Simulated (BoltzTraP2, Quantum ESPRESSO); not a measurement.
**LaN: deformation potentials from strained cells**

What does a small strain do to the gap and valleys of LaN? The cell was relaxed beforehand at this level; its volume lies 9.6 % under that of the starting entry.

Main program and level: Quantum ESPRESSO 7.5; DFT LDA, scalar-relativistic, plane waves, GBRV ultrasoft pseudopotentials.

### 1. Starting point

Symmetry: P4/nmm, No. 129, tetragonal system. Conventional cell: a = 4.359 Å, b = 4.359 Å, c = 3.550 Å, α = 90.00°, β = 90.00°, γ = 90.00°. Nearest to La lie 4 N at 2.40 Å. Nearest to N lie 4 La at 2.40 Å. Farther neighbours and most contacts between anions are not listed.

### 2. Ground state

The self-consistent density of the unstrained cell, on which its band runs build.

Contents of scf.in:

```
&control
   calculation = 'scf'
   prefix = 'x'
   outdir = './tmp'
   pseudo_dir = './pseudo'
   tprnfor = .true.
   tstress = .true.
/
&system
   ibrav = 0
   nat = 4
   ntyp = 2
   ecutwfc = 45.0
   ecutrho = 270.0
   occupations = 'fixed'
   nbnd = 18
/
&electrons
   conv_thr = 1.0d-12
   mixing_beta = 0.7
   electron_maxstep = 100
/
ATOMIC_SPECIES
 La    138.9055  La.upf
 N      14.0070  N.upf
CELL_PARAMETERS angstrom
     4.359285046    0.000000000    0.000000000
     0.000000000    4.359285046    0.000000000
     0.000000000    0.000000000    3.550002041
ATOMIC_POSITIONS crystal
 La     0.500000000   0.000000000   0.284665445
 La     0.000000000   0.500000000   0.715334555
 N      0.500000000   0.500000000   0.000000000
 N      0.000000000   0.000000000   0.000000000
K_POINTS automatic
 6 6 6 0 0 0
```

Started as:

```sh
$ OMP_NUM_THREADS=1 mpirun -n 4 pw.x -nk 4 -in scf.in > scf.out
```

What it wrote:

```text
Program PWSCF v.7.5

     This program is part of the open-source Quantum ESPRESSO suite
     for quantum simulation of materials; please cite
         "P. Giannozzi et al., J. Phys.:Condens. Matter 21 395502 (2009);
         "P. Giannozzi et al., J. Phys.:Condens. Matter 29 465901 (2017);
         "P. Giannozzi et al., J. Chem. Phys. 152 154105 (2020);
     in publications or presentations arising from this work. More details at

     Message from routine setup:
[...]
Computing stress (Cartesian axis) and pressure

     negative rho (up, down):  1.027E-01 0.000E+00
          total   stress  (Ry/bohr**3)                   (kbar)     P=        0.45
   0.00000284   0.00000000   0.00000000            0.42        0.00        0.00
   0.00000000   0.00000284   0.00000000            0.00        0.42        0.00
   0.00000000   0.00000000   0.00000354            0.00        0.00        0.52

     Writing all to output data dir ./tmp/x.save/ :
     XML data file, charge density, pseudopotentials, collected wavefunctions

   JOB DONE.
[key lines of the parts left out:]
!    total energy              =    -245.11500411 Ry
convergence has been achieved in  18 iterations
```

It took 21 s on 4 MPI ranks of Arm Neoverse V2, shared host; peak memory 0.15 GiB; 83 s of CPU time.

A gap read on the k-mesh alone can miss the band edges.

This step gave:

```yaml
free_energy: -3334.9595 eV
energy_per_atom: -833.7399 eV
volume_per_atom: 16.87 Å³
pressure: 0.04533 GPa
gap_on_the_ground_state_mesh: 1.176 eV
```

At this level the gap is 1.18 eV on the k-mesh of the self-consistent run, which can miss the band edges.

### 3. Curvature at the band edges

The curvature is taken from levels at small steps around each extremum, in 13 directions and at two step lengths.

Contents of bands.in:

```
&control
  verbosity = 'high'
   calculation = 'bands'
   prefix = 'x'
   outdir = './tmp'
   pseudo_dir = './pseudo'
/
&system
  nbnd = 26
   ibrav = 0
   nat = 4
   ntyp = 2
   ecutwfc = 45.0
   ecutrho = 270.0
   occupations = 'fixed'
/
&electrons
  diago_full_acc = .true.
  diago_thr_init = 1.0d-9
   conv_thr = 1.0d-12
   mixing_beta = 0.7
   electron_maxstep = 100
/
ATOMIC_SPECIES
 La    138.9055  La.upf
 N      14.0070  N.upf
CELL_PARAMETERS angstrom
     4.359285046    0.000000000    0.000000000
     0.000000000    4.359285046    0.000000000
     0.000000000    0.000000000    3.550002041
ATOMIC_POSITIONS crystal
 La     0.500000000   0.000000000   0.284665445
 La     0.000000000   0.500000000   0.715334555
 N      0.500000000   0.500000000   0.000000000
 N      0.000000000   0.000000000   0.000000000
K_POINTS crystal
 159
   0.000000000  0.000000000  0.000000000 1
   0.005550414  0.000000000  0.000000000 1
   0.000000000  0.005550414  0.000000000 1
   0.000000000  0.000000000  0.004520003 1
   0.003924735  0.003924735  0.000000000 1
   0.003924735 -0.003924735  0.000000000 1
   0.003924735  0.000000000  0.003196125 1
   0.003924735  0.000000000 -0.003196125 1
      [... 151 more points cut here ...]
```

Started as:

```sh
$ OMP_NUM_THREADS=1 mpirun -n 4 pw.x -nk 4 -in bands.in > bands.out
```

What it wrote:

```text
[banner, memory and clock lines left out]
Program PWSCF v.7.5

     Atomic positions and unit cell read from directory:
     ./tmp/x.save/

     Message from routine setup:
     using ibrav=0 with symmetry is DISCOURAGED, use correct ibrav instead

     G-vector sticks info

     bravais-lattice index     =            0
     lattice parameter (alat)  =       8.2379  a.u.
     unit-cell volume          =     455.2561 (a.u.)^3
     number of atoms/cell      =            4
     number of atomic types    =            2
     number of electrons       =        32.00
[...]
k = 0.0056 0.0000 0.0000 (  2303 PWs)   bands (ev):

[...]
17.1076  17.1109

          k = 0.0000 0.0056 0.0000 (  2303 PWs)   bands (ev):

[...]
17.1076  17.1109

          k = 0.0000 0.0000 0.0056 (  2303 PWs)   bands (ev):

[...]
17.1078  17.1078

     [... levels at further points cut ...]
          k = 0.2253 0.1612-0.0320 (  2323 PWs)   bands (ev):

[...]
2.0365   2.9003  10.6701  11.5169  11.6906  11.8315  11.9160  13.2764
    15.2705  15.6356  15.8836  16.2949  16.4918  16.8889  17.1463  17.1551
    17.2714  17.5400

     XML data file, pseudopotentials, collected wavefunctions
```

The job ended after 44 s (4 MPI ranks; peak memory 0.12 GiB; 2.9 min of CPU time).

Numbers from this step:

```yaml
gap: 1.165 eV
least_direct_gap_at_the_extrema: 1.434 eV
```

Principal masses from central differences at 0.008 and 0.03 1/Å; none where several bands meet, where no mass tensor could be fitted or where the gap at the point is too small for a parabola; 0.04 and 0.08 1/Å away from Γ, where the plane-wave count jumps with k. Band extrema:

```csv
band,point,k1,k2,k3,valleys in the zone,degeneracy,E - E_VBM (eV),direct gap there (eV),m1 (m_e),m2 (m_e),m3 (m_e),DOS mass of one valley (m_e),conductivity mass (m_e),non-parabolicity (1/eV)
conduction,Γ,0,0,0,1,1,1.165,1.434,0.394,0.394,1.65,0.635,0.528,-
conduction,Γ-M 0.69,0.3453,0.3453,0,4,1,1.716,2.053,0.489,0.527,1.22,0.679,0.63,-
valence,Γ-M 0.39,0.1932,0.1932,0,4,1,0,1.927,0.466,0.984,1.09,0.794,0.736,-
```

The refined gap is 1.165 eV, 11 meV under the value on the ground-state mesh, which misses an extremum. Spin–orbit coupling is left out, and with these heavy atoms it can move the edges and change the masses.

### 4. Ground state of the strained cell: uniform, +1 %

Uniform scaling of the cell gives the volume potentials and the stiffness against it.

The cell differs from the one that the last finished run ended in (a 4.359 → 4.403 Å, b 4.359 → 4.403 Å, c 3.550 → 3.586 Å).

Contents of relax.in:

```
&control
   calculation = 'relax'
   prefix = 'x'
   outdir = './tmp'
   pseudo_dir = './pseudo'
   tprnfor = .true.
   tstress = .true.
   forc_conv_thr = 2.0d-05
   etot_conv_thr = 1.0d-07
   nstep = 40
/
&system
   ibrav = 0
   nat = 4
   ntyp = 2
   ecutwfc = 45.0
   ecutrho = 270.0
   occupations = 'fixed'
   nbnd = 18
/
&electrons
   conv_thr = 1.0d-10
   mixing_beta = 0.7
   electron_maxstep = 100
/
&ions
/
ATOMIC_SPECIES
 La    138.9055  La.upf
 N      14.0070  N.upf
CELL_PARAMETERS angstrom
     4.402877896    0.000000000    0.000000000
     0.000000000    4.402877896    0.000000000
     0.000000000    0.000000000    3.585502061
ATOMIC_POSITIONS crystal
 La     0.500000000   0.000000000   0.284665445
 La     0.000000000   0.500000000   0.715334555
 N      0.500000000   0.500000000   0.000000000
 N      0.000000000   0.000000000   0.000000000
K_POINTS automatic
 4 4 6 0 0 0
```

Started as:

```sh
$ OMP_NUM_THREADS=1 mpirun -n 4 pw.x -nk 4 -in relax.in > relax.out
```

What it wrote:

```text
[banner, memory and clock lines left out]
Program PWSCF v.7.5

     Message from routine setup:
     using ibrav=0 with symmetry is DISCOURAGED, use correct ibrav instead

     G-vector sticks info

     bravais-lattice index     =            0
     lattice parameter (alat)  =       8.3202  a.u.
     unit-cell volume          =     469.0508 (a.u.)^3
     number of atoms/cell      =            4
     number of atomic types    =            2
     number of electrons       =        32.00
[...]
bfgs converged in   6 scf cycles and   5 bfgs steps
     (criteria: energy <  1.0E-07 Ry, force <  2.0E-05 Ry/Bohr)

     End of BFGS Geometry Optimization

     Final energy             =    -245.1145889824 Ry

     File ./tmp/x.bfgs deleted, as requested
Begin final coordinates

ATOMIC_POSITIONS (crystal)
[...]
N                0.5000000000        0.5000000000        0.0000000000
N                0.0000000000        0.0000000000        0.0000000000
End final coordinates

     XML data file, charge density, pseudopotentials, collected wavefunctions
[key lines of the parts left out:]
!    total energy              =    -245.11458898 Ry
convergence has been achieved in   3 iterations
```

It took 48 s on 4 MPI ranks; peak memory 0.19 GiB; 3.2 min of CPU time.

Relaxation path:

```
step  energy less that of the first step (eV)  largest force (eV/Å)
   1                                   0.0000                0.3270
   2                                  -0.0038                0.2422
   3                                  -0.0067                0.1482
   4                                  -0.0084                0.0056
   5                                  -0.0084                0.0000
   6                                  -0.0084                0.0000
```

The atoms that moved most (Å):

| atom | dx | dy | dz | length |
| --- | --- | --- | --- | --- |
| La1 | 0.000 | 0.000 | -0.026 | 0.026 |
| La2 | 0.000 | 0.000 | 0.026 | 0.026 |

The relaxed structure:

```cif
data_structure
_symmetry_space_group_name_H-M 'P 1'
_symmetry_Int_Tables_number 1
_cell_length_a 4.4029
_cell_length_b 4.4029
_cell_length_c 3.5855
_cell_angle_alpha 90.000
_cell_angle_beta 90.000
_cell_angle_gamma 90.000
_cell_volume 69.51
loop_
_atom_site_label
_atom_site_type_symbol
_atom_site_fract_x
_atom_site_fract_y
_atom_site_fract_z
_atom_site_occupancy
La1 La 0.50000 0.00000 0.27751 1
La2 La 0.00000 0.50000 0.72249 1
N3 N 0.50000 0.50000 0.00000 1
N4 N 0.00000 0.00000 0.00000 1
```

From the first step to the last the energy fell by 0.008 eV, and the largest move was 0.026 Å (La1 and 1 other atom alike).

### 5. Strained cell: uniform, +1 %

The levels at the band extrema in this cell.

Contents of bands.in:

```
&control
  verbosity = 'high'
   calculation = 'bands'
   prefix = 'x'
   outdir = './tmp'
   pseudo_dir = './pseudo'
/
&system
  nbnd = 23
   ibrav = 0
   nat = 4
   ntyp = 2
   ecutwfc = 45.0
   ecutrho = 270.0
   occupations = 'fixed'
/
&electrons
  diago_full_acc = .true.
  diago_thr_init = 1.0d-9
   conv_thr = 1.0d-10
   mixing_beta = 0.7
   electron_maxstep = 100
/
ATOMIC_SPECIES
 La    138.9055  La.upf
 N      14.0070  N.upf
CELL_PARAMETERS angstrom
     4.402877896    0.000000000    0.000000000
     0.000000000    4.402877896    0.000000000
     0.000000000    0.000000000    3.585502061
ATOMIC_POSITIONS crystal
 La     0.500000000   0.000000000   0.277506097
 La     0.000000000   0.500000000   0.722493903
 N      0.500000000   0.500000000   0.000000000
 N      0.000000000   0.000000000   0.000000000
K_POINTS crystal
 5
   0.000000000  0.000000000  0.000000000 1
  -0.345297740 -0.345297740  0.000000000 1
  -0.345297740  0.345297740  0.000000000 1
  -0.193215139 -0.193215139  0.000000000 1
  -0.193215139  0.193215139  0.000000000 1
```

Started as:

```sh
$ OMP_NUM_THREADS=1 mpirun -n 4 pw.x -nk 4 -in bands.in > bands.out
```

What it wrote:

```text
[banner, memory and clock lines left out]
Program PWSCF v.7.5

     Atomic positions and unit cell read from directory:
     ./tmp/x.save/

     Message from routine setup:
     using ibrav=0 with symmetry is DISCOURAGED, use correct ibrav instead

     G-vector sticks info

     bravais-lattice index     =            0
     lattice parameter (alat)  =       8.3202  a.u.
     unit-cell volume          =     469.0508 (a.u.)^3
     number of atoms/cell      =            4
     number of atomic types    =            2
     number of electrons       =        32.00
[...]
k =-0.3453 0.3453 0.0000 (  2412 PWs)   bands (ev):

[...]
14.5340  15.0322  15.8606  15.8911  16.1674  16.5523  16.6186

          k =-0.1932-0.1932 0.0000 (  2393 PWs)   bands (ev):

[...]
14.8056  15.1895  15.3427  15.7878  15.8573  16.3529  16.6108

     [... levels at further points cut ...]
          k =-0.1932 0.1932 0.0000 (  2393 PWs)   bands (ev):

   -18.5475 -18.1999  -3.5500  -2.9237  -2.4943  -2.0422  -1.4460  -1.4334
     1.5566   2.3458  10.2747  11.1444  11.2785  11.3666  11.3696  12.8295
    14.8056  15.1895  15.3427  15.7878  15.8573  16.3529  16.6108

     XML data file, pseudopotentials, collected wavefunctions
```

Run time: 3.5 s. Hardware: 4 MPI ranks; peak memory 0.19 GiB.

From the highest filled level of the list; bands 1 to 16 are filled. Levels at the listed points:

| k1 | k2 | k3 | band 14 (eV) | band 15 (eV) | band 16 (eV) | band 17 (eV) | band 18 (eV) | band 19 (eV) |
| --- | --- | --- | --- | --- | --- | --- | --- | --- |
| 0 | 0 | 0 | -1.125 | -0.2798 | -0.2798 | 1.255 | 2.073 | 2.59 |
| -0.3453 | -0.3453 | 0 | -1.593 | -1.494 | -0.304 | 1.704 | 2.203 | 3.031 |
| -0.3453 | 0.3453 | 0 | -1.593 | -1.494 | -0.304 | 1.704 | 2.203 | 3.031 |
| -0.1932 | -0.1932 | 0 | -1.463 | -1.46 | 0 | 1.976 | 2.36 | 2.513 |
| -0.1932 | 0.1932 | 0 | -1.463 | -1.46 | 0 | 1.976 | 2.36 | 2.513 |

### 6. Ground state of the strained cell: uniform, -1 %

The opposite sign, so that central differences cancel the even orders.

The cell differs from the one that the last finished run ended in (a 4.403 → 4.316 Å, b 4.403 → 4.316 Å, c 3.586 → 3.515 Å).

relax.in: that of step 4 with these lines changed.

```diff
@@ -31,5 +31,5 @@
 CELL_PARAMETERS angstrom
-     4.402877896    0.000000000    0.000000000
-     0.000000000    4.402877896    0.000000000
-     0.000000000    0.000000000    3.585502061
+     4.315692196    0.000000000    0.000000000
+     0.000000000    4.315692196    0.000000000
+     0.000000000    0.000000000    3.514502021
 ATOMIC_POSITIONS crystal
```

Started as:

```sh
$ OMP_NUM_THREADS=1 mpirun -n 4 pw.x -nk 4 -in relax.in > relax.out
```

What it wrote:

```text
[banner, memory and clock lines left out]
Program PWSCF v.7.5

     Message from routine setup:
     using ibrav=0 with symmetry is DISCOURAGED, use correct ibrav instead

     G-vector sticks info

     bravais-lattice index     =            0
     lattice parameter (alat)  =       8.1555  a.u.
     unit-cell volume          =     441.7345 (a.u.)^3
     number of atoms/cell      =            4
     number of atomic types    =            2
     number of electrons       =        32.00
[...]
bfgs converged in   5 scf cycles and   4 bfgs steps
     (criteria: energy <  1.0E-07 Ry, force <  2.0E-05 Ry/Bohr)

     End of BFGS Geometry Optimization

     Final energy             =    -245.1144845195 Ry

     File ./tmp/x.bfgs deleted, as requested
Begin final coordinates

ATOMIC_POSITIONS (crystal)
[...]
N                0.5000000000        0.5000000000        0.0000000000
N                0.0000000000        0.0000000000       -0.0000000000
End final coordinates

     XML data file, charge density, pseudopotentials, collected wavefunctions
[key lines of the parts left out:]
!    total energy              =    -245.11448452 Ry
convergence has been achieved in   6 iterations
```

Elapsed: 42 s, on 4 MPI ranks; peak memory 0.19 GiB.

Relaxation path:

| step | energy less that of the first step (eV) | largest force (eV/Å) |
| --- | --- | --- |
| 1 | 0.0000 | 0.3663 |
| 2 | -0.0047 | 0.2557 |
| 3 | -0.0079 | 0.1351 |
| 4 | -0.0091 | 0.0014 |
| 5 | -0.0091 | 0.0001 |

The atoms that moved most (Å):

| atom | dx | dy | dz | length |
| --- | --- | --- | --- | --- |
| La1 | 0.000 | 0.000 | 0.025 | 0.025 |
| La2 | 0.000 | 0.000 | -0.025 | 0.025 |

The relaxed structure:

```
CELL_PARAMETERS angstrom
4.31569 0.00000 0.00000
0.00000 4.31569 0.00000
0.00000 0.00000 3.51450
ATOMIC_POSITIONS crystal
La 0.50000 0.00000 0.29184
La 0.00000 0.50000 0.70816
N 0.50000 0.50000 0.00000
N 0.00000 0.00000 0.00000
```

The relaxation ends 2.3 meV an atom lower, with a largest force of 5.0e-5 eV/Å.

### 7. Strained cell: uniform, -1 %

bands.in: that of step 5 with these lines changed.

```diff
@@ -27,8 +27,8 @@
 CELL_PARAMETERS angstrom
-     4.402877896    0.000000000    0.000000000
-     0.000000000    4.402877896    0.000000000
-     0.000000000    0.000000000    3.585502061
+     4.315692196    0.000000000    0.000000000
+     0.000000000    4.315692196    0.000000000
+     0.000000000    0.000000000    3.514502021
 ATOMIC_POSITIONS crystal
- La     0.500000000   0.000000000   0.277506097
- La     0.000000000   0.500000000   0.722493903
+ La     0.500000000   0.000000000   0.291841123
+ La     0.000000000   0.500000000   0.708158877
  N      0.500000000   0.500000000   0.000000000
```

Started as:

```sh
$ OMP_NUM_THREADS=1 mpirun -n 4 pw.x -nk 4 -in bands.in > bands.out
```

What it wrote:

```text
[banner, memory and clock lines left out]
Program PWSCF v.7.5

     Atomic positions and unit cell read from directory:
     ./tmp/x.save/

     Message from routine setup:
     using ibrav=0 with symmetry is DISCOURAGED, use correct ibrav instead

     G-vector sticks info

     bravais-lattice index     =            0
     lattice parameter (alat)  =       8.1555  a.u.
     unit-cell volume          =     441.7345 (a.u.)^3
     number of atoms/cell      =            4
     number of atomic types    =            2
     number of electrons       =        32.00
[...]
k =-0.3453 0.3453 0.0000 (  2240 PWs)   bands (ev):

[...]
15.5451  16.2364  16.9680  17.0077  17.2445  17.5646  17.6858

          k =-0.1932-0.1932 0.0000 (  2248 PWs)   bands (ev):

[...]
15.6988  16.0705  16.4623  16.7629  17.1975  17.3849  17.6887

     [... levels at further points cut ...]
          k =-0.1932 0.1932 0.0000 (  2248 PWs)   bands (ev):

   -17.5738 -17.1270  -2.7800  -2.0081  -1.5701  -1.0148  -0.3118  -0.2983
     2.4795   3.4396  11.0571  12.1001  12.1477  12.2287  12.3235  13.8192
    15.6988  16.0705  16.4623  16.7629  17.1975  17.3849  17.6887

     XML data file, pseudopotentials, collected wavefunctions
```

Elapsed: 3 s, on 4 MPI ranks; peak memory 0.19 GiB; 11 s of CPU time.

From the highest filled level of the list; bands 1 to 16 are filled. Levels at the listed points:

```csv
k1,k2,k3,band 14 (eV),band 15 (eV),band 16 (eV),band 17 (eV),band 18 (eV),band 19 (eV)
0,0,0,-1.259,-0.2558,-0.2558,1.072,2.445,2.45
-0.3453,-0.3453,0,-1.678,-1.656,-0.3723,1.726,2.417,3.149
-0.3453,0.3453,0,-1.678,-1.656,-0.3723,1.726,2.417,3.149
-0.1932,-0.1932,0,-1.591,-1.496,0,1.88,2.251,2.643
-0.1932,0.1932,0,-1.591,-1.496,0,1.88,2.251,2.643
```

(Part 1 of 2 ends here.)

[Launcher and loader lines and one remark on files are left out of these logs.]

[Logs are printed without paths, hosts, clocks, repeated set-up lines and the standing remarks that a program may print on its own settings, such as how far it seeks lower states.]

[Hosts, paths, dates, database ids (printed as entryN), source tags and the programs' standing remarks are cut or masked in the printed files.]
